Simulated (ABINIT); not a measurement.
# A GW run on MoSe2 (P6_3/mmc) in ABINIT, with inputs changed

Aim: change inputs of a GW run on MoSe2 (P6_3/mmc) and see what moves.

Calculated with ABINIT 10.8.3; PBE and many-body steps on it, plane waves.

The database entry behind the starting cell has ideal inner coordinates that were not refined, so it need not match the best structure at ambient conditions.

**1. Starting point**

Symmetry: P6_3/mmc, No. 194, hexagonal system. The conventional cell has a = 3.288 Å, b = 3.288 Å, c = 12.900 Å, α = 90.00°, β = 90.00°, γ = 120.00°. Mo has 6 Se at 2.49 Å nearest. Nearest to Se lie 3 Mo at 2.49 Å. Farther neighbours and most contacts between anions are not listed.

The cell and positions come from the Crystallography Open Database and are kept as given unless a step says otherwise.

**2. Screening, 3×3×1 mesh, 213 bands, screening to 152.4 eV**

This step: ABINIT 10.8.3; RPA screening on PBE, plane waves, norm-conserving pseudopotentials.

The RPA dielectric matrix is built and inverted for each q.

Input file run.abi:

```
acell 3*1.0 Angstrom
rprim 
  3.287999999975 0.000000000006 0.000000000000
  -1.643999999993 2.847491527619 0.000000000000
  0.000000000000 0.000000000000 12.900000000000
ntypat 2
znucl 42 34
natom 6
typat 1 1 2 2 2 2
xred 
  0.333333333333 0.666666666667 0.250000000000
  0.666666666667 0.333333333333 0.750000000000
  0.333333333333 0.666666666667 0.625000000000
  0.666666666667 0.333333333333 0.125000000000
  0.333333333333 0.666666666667 0.875000000000
  0.666666666667 0.333333333333 0.375000000000
pp_dirpath "pseudos"
pseudos "Mo.upf, Se.upf"
ecut 39
ngkpt 3 3 1
nshiftk 1
shiftk 0 0 0
kptopt 1
chksymbreak 0
istwfk *1
occopt 1
irdwfk 1
optdriver 3
nband 213
ecuteps 5.6
inclvkb 2
awtr 1
symchi 1
indata_prefix "in"
outdata_prefix "out"
tmpdata_prefix "tmp"
```

Launch:

```console
$ OMP_NUM_THREADS=1 mpirun -n 8 abinit run.abi > log
```

Log:

```text
.Version 10.8.3 of ABINIT. v10.8.2 released Aug 2026.

 Symmetries : space group P6_3/m m c (#194); Bravais hP (primitive hexag.)
[... echo of the input left out ...]
== DATASET  1 ==================================================================
-   mpi_nproc: 8, omp_nthreads: 1 (-1 if OMP is not activated)

--- !DatasetInfo
iteration_state: {dtset: 1, }
dimensions: {natom: 6, nkpt: 3, mband: 213, nsppol: 1, nspinor: 1, nspden: 1, mpw: 9531, }
cutoff_energies: {ecut:  39.0, pawecutdg:  -1.0, }
electrons: {nelect:   9.20000000E+01, charge:   0.00000000E+00, occopt:   1.00000000E+00, tsmear:   1.00000000E-02, }

 SCREENING: Calculation of the susceptibility and dielectric matrices

 Based on a program developped by R.W. Godby, V. Olevano, G. Onida, and L. Reining.
 Incorporated in ABINIT by V. Olevano, G.-M. Rignanese, and M. Torrent.
.Using double precision arithmetic ; gwpc =  8

[... cell and pseudopotentials left out ...]
--------------------------------------------------------------------------------

 ==== K-mesh for the wavefunctions ====
 Number of points in the irreducible wedge :     3
[... list of points left out ...]
 Together with 24 symmetry operations and time-reversal symmetry
 yields     9 points in the full Brillouin Zone.

 ==== Q-mesh for the screening function ====
 Number of points in the irreducible wedge :     3
[... list of points left out ...]
 Together with 24 symmetry operations and time-reversal symmetry
 yields     9 points in the full Brillouin Zone.

 setmesh: FFT mesh size selected  =    24x   24x   96
          total number of points  =        55296

 vcoul_init : cutoff-mode = AUXILIARY_FUNCTION
 q-points for optical limit:   1
     1)      0.000010    0.000020    0.000030

- screening: taking advantage of time-reversal symmetry
- Maximum band index for partially occupied states nbvw = 46
- Remaining bands to be divided among processors   nbcw = 167
- Number of bands treated by each node ~20

 Number of electrons calculated from density =   92.0000; Expected =   92.0000
 average of density, n =  0.112877
 r_s =    1.2836
 omega_plasma =   32.4085 [eV]

 calculating chi0 at frequencies [eV] :
  1    0.000000E+00    0.000000E+00
  2    0.000000E+00    3.240852E+01

--------------------------------------------------------------------------------
  q-point number  1        q = ( 0.000000, 0.000000, 0.000000) [r.l.u.]
--------------------------------------------------------------------------------
[... chi0 elements left out ...]
 For q-point:  0.000010 0.000020 0.000030
  dielectric constant =  18.5767
  dielectric constant without local fields =  21.0246

  Average fulfillment of the sum rule on Im[epsilon] for q-point    1 :     62.59  [%]
[... wings left out ...]
  q-point number  2        q = ( 0.333333, 0.000000, 0.000000) [r.l.u.]
--------------------------------------------------------------------------------
[... chi0 elements left out ...]
  Average fulfillment of the sum rule on Im[epsilon] for q-point    2 :     59.60  [%]

 [... 1 further q-points ...]
```

The job ended after 42 s (8 MPI ranks of Arm Neoverse V2, shared host; peak memory 2.7 GiB; 5.6 min of CPU time).

This step gave:

* ε∞ with local fields, on this mesh, along the program's q direction: 18.58
* the same without local fields: 21.02
* plasma frequency: 32.41 eV
* plane waves in the screening matrix: 523

Local fields lower ε∞ by 12 %. On a Γ-centred mesh this coarse the value itself is usually too large, while a short band sum pulls it down.

**3. Base**

The self-energy is evaluated for the states that the input lists, and the levels follow from it, in one-shot runs by the linearised quasiparticle equation.

This step: G0W0 on PBE, plane waves, norm-conserving pseudopotentials.

Changes to run.abi since step 2:

```diff
@@ -27,8 +27,17 @@
 irdwfk 1
-optdriver 3
+optdriver 4
 nband 213
+gwcalctyp 0
+ecutsigx 39
+symsigma 1
+nkptgw 2
+kptgw 
+  0.0000000000 0.0000000000 0.0000000000
+  0.3333333333 0.3333333333 0.0000000000
+bdgw 
+  45 48
+  45 48
 ecuteps 5.6
-inclvkb 2
-awtr 1
-symchi 1
+irdscr 1
+ppmodel 1
 indata_prefix "in"
```

Log:

```text
.Version 10.8.3 of ABINIT. v10.8.2 released Aug 2026.

 Symmetries : space group P6_3/m m c (#194); Bravais hP (primitive hexag.)
[... echo of the input left out ...]
== DATASET  1 ==================================================================
-   mpi_nproc: 8, omp_nthreads: 1 (-1 if OMP is not activated)

--- !DatasetInfo
iteration_state: {dtset: 1, }
dimensions: {natom: 6, nkpt: 3, mband: 213, nsppol: 1, nspinor: 1, nspden: 1, mpw: 9531, }
cutoff_energies: {ecut:  39.0, pawecutdg:  -1.0, }
electrons: {nelect:   9.20000000E+01, charge:   0.00000000E+00, occopt:   1.00000000E+00, tsmear:   1.00000000E-02, }

 SIGMA: Calculation of the GW corrections

 Based on a program developped by R.W. Godby, V. Olevano, G. Onida, and L. Reining.
 Incorporated in ABINIT by V. Olevano, G.-M. Rignanese, and M. Torrent.
.Using double precision arithmetic ; gwpc =  8

[... cell and pseudopotentials left out ...]
--------------------------------------------------------------------------------

 ==== K-mesh for the wavefunctions ====
 Number of points in the irreducible wedge :     3
[... list of points left out ...]
 Together with 24 symmetry operations and time-reversal symmetry
 yields     9 points in the full Brillouin Zone.

 ==== Q-mesh for screening function ====
 Number of points in the irreducible wedge :     3
[... list of points left out ...]
 Together with 24 symmetry operations and time-reversal symmetry
 yields     9 points in the full Brillouin Zone.

 vcoul_init : cutoff-mode = AUXILIARY_FUNCTION
 q-points for optical limit:   1
     1)      0.000010    0.000020    0.000030
 setmesh: FFT mesh size selected  =    32x   32x  144
          total number of points  =       147456

 Number of electrons calculated from density =   92.0000; Expected =   92.0000
 average of density, n =  0.112877
 r_s =    1.2836
 omega_plasma =   32.4085 [eV]

 === KS Band Gaps ===
  >>>> For spin  1
   Minimum direct gap =   1.3759 [eV], located at k-point      :   0.3333  0.3333  0.0000
   Fundamental gap    =   0.8834 [eV], Top of valence bands at :   0.0000  0.0000  0.0000
                                       Bottom of conduction at :   0.3333  0.3333  0.0000
 SIGMA fundamental parameters:
 PLASMON POLE MODEL  1
 number of plane-waves for SigmaX                 9531
 number of plane-waves for SigmaC and W            523
 number of plane-waves for wavefunctions          9531
 number of bands                                   213
 number of independent spin polarizations            1
 number of spinorial components                      1
 number of k-points in IBZ                           3
 number of q-points in IBZ                           3
 number of symmetry operations                      24
 number of k-points in BZ                            9
 number of q-points in BZ                            9
 number of frequencies for dSigma/dE                 9
 frequency step for dSigma/dE [eV]                0.25
 number of omega for Sigma on real axis              0
 max omega for Sigma on real axis  [eV]           0.00
 zcut for avoiding poles [eV]                     0.10

 EPSILON^-1 parameters (SCR file):
 dimension of the eps^-1 matrix on file            523
 dimension of the eps^-1 matrix used               523
 number of plane-waves for wavefunctions          9531
 number of bands                                   213
 number of q-points in IBZ                           3
 number of frequencies                               2
 number of real frequencies                          1
 number of imag frequencies                          1

 matrix elements of self-energy operator (all in [eV])

 Perturbative Calculation

--- !SelfEnergy_ee
iteration_state: {dtset: 1, }
kpoint     : [   0.000,    0.000,    0.000, ]
spin       : 1
KS_gap     :    2.404
QP_gap     :    2.526
Delta_QP_KS:    0.122
data: !SigmaeeData |
     Band     E0 <VxcDFT>   SigX SigC(E0)      Z dSigC/dE  Sig(E)    E-E0       E
       45   7.224 -14.273 -17.960   2.371   0.797  -0.254 -15.322  -1.049   6.175
       46   8.099 -16.731 -17.948   1.093   0.782  -0.280 -16.828  -0.097   8.002
       47  10.503 -15.998 -12.335  -3.631   0.791  -0.264 -15.973   0.025  10.528
       48  10.503 -15.998 -12.335  -3.631   0.791  -0.264 -15.973   0.025  10.528

--- !SelfEnergy_ee
iteration_state: {dtset: 1, }
kpoint     : [   0.333,    0.333,    0.000, ]
spin       : 1
KS_gap     :    1.376
QP_gap     :    2.042
Delta_QP_KS:    0.666
data: !SigmaeeData |
     Band     E0 <VxcDFT>   SigX SigC(E0)      Z dSigC/dE  Sig(E)    E-E0       E
       45   7.434 -16.193 -17.607   1.388   0.780  -0.282 -16.214  -0.020   7.413
       46   7.606 -16.671 -18.081   1.393   0.779  -0.283 -16.684  -0.013   7.594
       47   8.982 -17.492 -12.803  -3.847   0.775  -0.290 -16.839   0.653   9.636
       48   8.982 -17.492 -12.803  -3.847   0.775  -0.290 -16.839   0.653   9.636

== END DATASET(S) ==============================================================
================================================================================

 -outvars: echo values of variables after computation  --------
           etotal      0.0000000000E+00
            nband         213
             nkpt           3
          spgroup         194
 [... the other variables as echoed above ...]

 Calculation completed.
```

The job ended after 13 s (8 MPI ranks; peak memory 2 GiB).

Numbers from this step:

```yaml
g0w0_gap_on_the_points_computed: 1.634 eV
starting_gap_on_the_mesh: 0.8833 eV
k_of_the_valence_top: 0, 0, 0
k_of_the_conduction_bottom: 0.3333, 0.3333, 0
z_at_the_valence_top: 0.782
z_at_the_conduction_bottom: 0.775
least_direct_g0w0_gap_on_the_computed_points: 2.042 eV
```

The gap on the mesh goes from 0.88 eV to 1.63 eV, a correction of +0.75 eV.

**4. Coulomb singularity**

Changes to run.abi since step 3:

```diff
@@ -42,2 +42,3 @@
 ppmodel 1
+gw_icutcoul 3
 indata_prefix "in"
```

Log:

```text
.Version 10.8.3 of ABINIT. v10.8.2 released Aug 2026.

 Symmetries : space group P6_3/m m c (#194); Bravais hP (primitive hexag.)
[... echo of the input left out ...]
== DATASET  1 ==================================================================
-   mpi_nproc: 8, omp_nthreads: 1 (-1 if OMP is not activated)

--- !DatasetInfo
iteration_state: {dtset: 1, }
dimensions: {natom: 6, nkpt: 3, mband: 213, nsppol: 1, nspinor: 1, nspden: 1, mpw: 9531, }
cutoff_energies: {ecut:  39.0, pawecutdg:  -1.0, }
electrons: {nelect:   9.20000000E+01, charge:   0.00000000E+00, occopt:   1.00000000E+00, tsmear:   1.00000000E-02, }

 SIGMA: Calculation of the GW corrections

 Based on a program developped by R.W. Godby, V. Olevano, G. Onida, and L. Reining.
 Incorporated in ABINIT by V. Olevano, G.-M. Rignanese, and M. Torrent.
.Using double precision arithmetic ; gwpc =  8

[... cell and pseudopotentials left out ...]
--------------------------------------------------------------------------------

 ==== K-mesh for the wavefunctions ====
 Number of points in the irreducible wedge :     3
[... list of points left out ...]
 Together with 24 symmetry operations and time-reversal symmetry
 yields     9 points in the full Brillouin Zone.

 ==== Q-mesh for screening function ====
 Number of points in the irreducible wedge :     3
[... list of points left out ...]
 Together with 24 symmetry operations and time-reversal symmetry
 yields     9 points in the full Brillouin Zone.

 vcoul_init : cutoff-mode = CRYSTAL
 q-points for optical limit:   1
     1)      0.000010    0.000020    0.000030
 setmesh: FFT mesh size selected  =    32x   32x  144
          total number of points  =       147456

 Number of electrons calculated from density =   92.0000; Expected =   92.0000
[...]
number of omega for Sigma on real axis              0
 max omega for Sigma on real axis  [eV]           0.00
 zcut for avoiding poles [eV]                     0.10

 EPSILON^-1 parameters (SCR file):
 dimension of the eps^-1 matrix on file            523
 dimension of the eps^-1 matrix used               523
 number of plane-waves for wavefunctions          9531
 number of bands                                   213
 number of q-points in IBZ                           3
 number of frequencies                               2
 number of real frequencies                          1
 number of imag frequencies                          1

 matrix elements of self-energy operator (all in [eV])

 Perturbative Calculation

--- !SelfEnergy_ee
iteration_state: {dtset: 1, }
kpoint     : [   0.000,    0.000,    0.000, ]
spin       : 1
KS_gap     :    2.404
QP_gap     :    2.506
Delta_QP_KS:    0.102
data: !SigmaeeData |
     Band     E0 <VxcDFT>   SigX SigC(E0)      Z dSigC/dE  Sig(E)    E-E0       E
       45   7.224 -14.273 -17.406   2.109   0.805  -0.242 -15.098  -0.825   6.400
       46   8.099 -16.731 -17.394   0.831   0.789  -0.267 -16.598   0.133   8.232
       47  10.503 -15.998 -12.335  -3.368   0.799  -0.252 -15.763   0.235  10.738
[...]
--- !SelfEnergy_ee
iteration_state: {dtset: 1, }
kpoint     : [   0.333,    0.333,    0.000, ]
spin       : 1
KS_gap     :    1.376
QP_gap     :    2.024
Delta_QP_KS:    0.648
data: !SigmaeeData |
     Band     E0 <VxcDFT>   SigX SigC(E0)      Z dSigC/dE  Sig(E)    E-E0       E
[...]
47   8.982 -17.492 -12.803  -3.584   0.783  -0.278 -16.628   0.865   9.847
       48   8.982 -17.492 -12.803  -3.584   0.783  -0.278 -16.628   0.865   9.847

== END DATASET(S) ==============================================================
================================================================================

 -outvars: echo values of variables after computation  --------
           etotal      0.0000000000E+00
            nband         213
             nkpt           3
          spgroup         194
 [... the other variables as echoed above ...]

 Calculation completed.
```

It took 13 s on 8 MPI ranks; peak memory 2 GiB.

This step gave:

```
G0W0 gap on the points computed              : 1.615 eV
starting gap on the mesh                     : 0.8833 eV
k of the valence top                         : 0, 0, 0
k of the conduction bottom                   : 0.3333, 0.3333, 0
Z at the valence top                         : 0.789
Z at the conduction bottom                   : 0.783
least direct G0W0 gap on the computed points : 2.023 eV
```

Against G0W0 in ABINIT (3×3×1 mesh, 213 bands, screening to 152.4 eV, Godby-Needs plasmon pole), the gap moves by −0.019 eV.

**5. Side by side**

Times are wall times on 8 MPI ranks of Arm Neoverse V2, shared host, good to a factor of about two. A run's time includes the screening step that it read.

| run | mesh | bands | screening cutoff (eV) | DFT gap (eV) | gap on the mesh (eV) | direct (eV) | ε∞ used | time |
| --- | --- | --- | --- | --- | --- | --- | --- | --- |
| base | 3×3×1 | 213 | 152.4 | 0.883 | 1.634 | 2.042 | 18.58 | 55 s |
| Coulomb singularity | 3×3×1 | 213 | 152.4 | 0.883 | 1.615 | 2.023 | 18.58 | 55 s |

**6. What came out**

```
base                : 1.634 eV
Coulomb singularity : 1.615 eV
known limits        : not at the basis limit; exchange with frozen shells missing; no spin-orbit coupling; coarse k mesh
```

Coulomb singularity: −0.019 eV against base (keys changed: gw_icutcoul). Bands and cutoff are finite, so the gap is not at the basis limit. The miss can reach some tenths of an eV and take either sign; the mesh is an error of its own. In the G0W0 runs levels were corrected at 2 k points alone, so a gap called «on the mesh» is the least over those, and an edge elsewhere would be missed. The 3×3×1 mesh is coarse for this cell, which bears on the long-range parts of exchange and screening. The norm-conserving file of at least one element keeps a d shell over frozen s and p shells of the same row. Exchange with those shells is missing from the self-energy, an error of 0.3 to 0.9 eV in cases checked, whose sign depends on which edge lies on those atoms. The many-body steps are scalar-relativistic: spin-orbit coupling is not in them.

[Paths, hosts, dates, memory and timing lines, banners, echoed tables and standing remarks are left out of the program output.]

[Logs are printed without paths, hosts, clocks, repeated set-up lines and the standing remarks that a program may print on its own settings, such as how far it seeks lower states.]

[Runs of the session that timed out or met a known fault of the program may be left out.]

[Hosts, paths, dates, database ids (printed as entryN), source tags and the programs' standing remarks are cut or masked in the printed files.]

[G0W0 gaps are taken among the corrected bands and points alone; a level outside them can change the order at an edge.]

[Where the unnamed code stands beside ABINIT at settings called matched, ABINIT's density can come from a denser mesh and the files from another edition; pairs whose starting gaps differed by over 0.03 eV were left out, so agreement reads better than it is.]
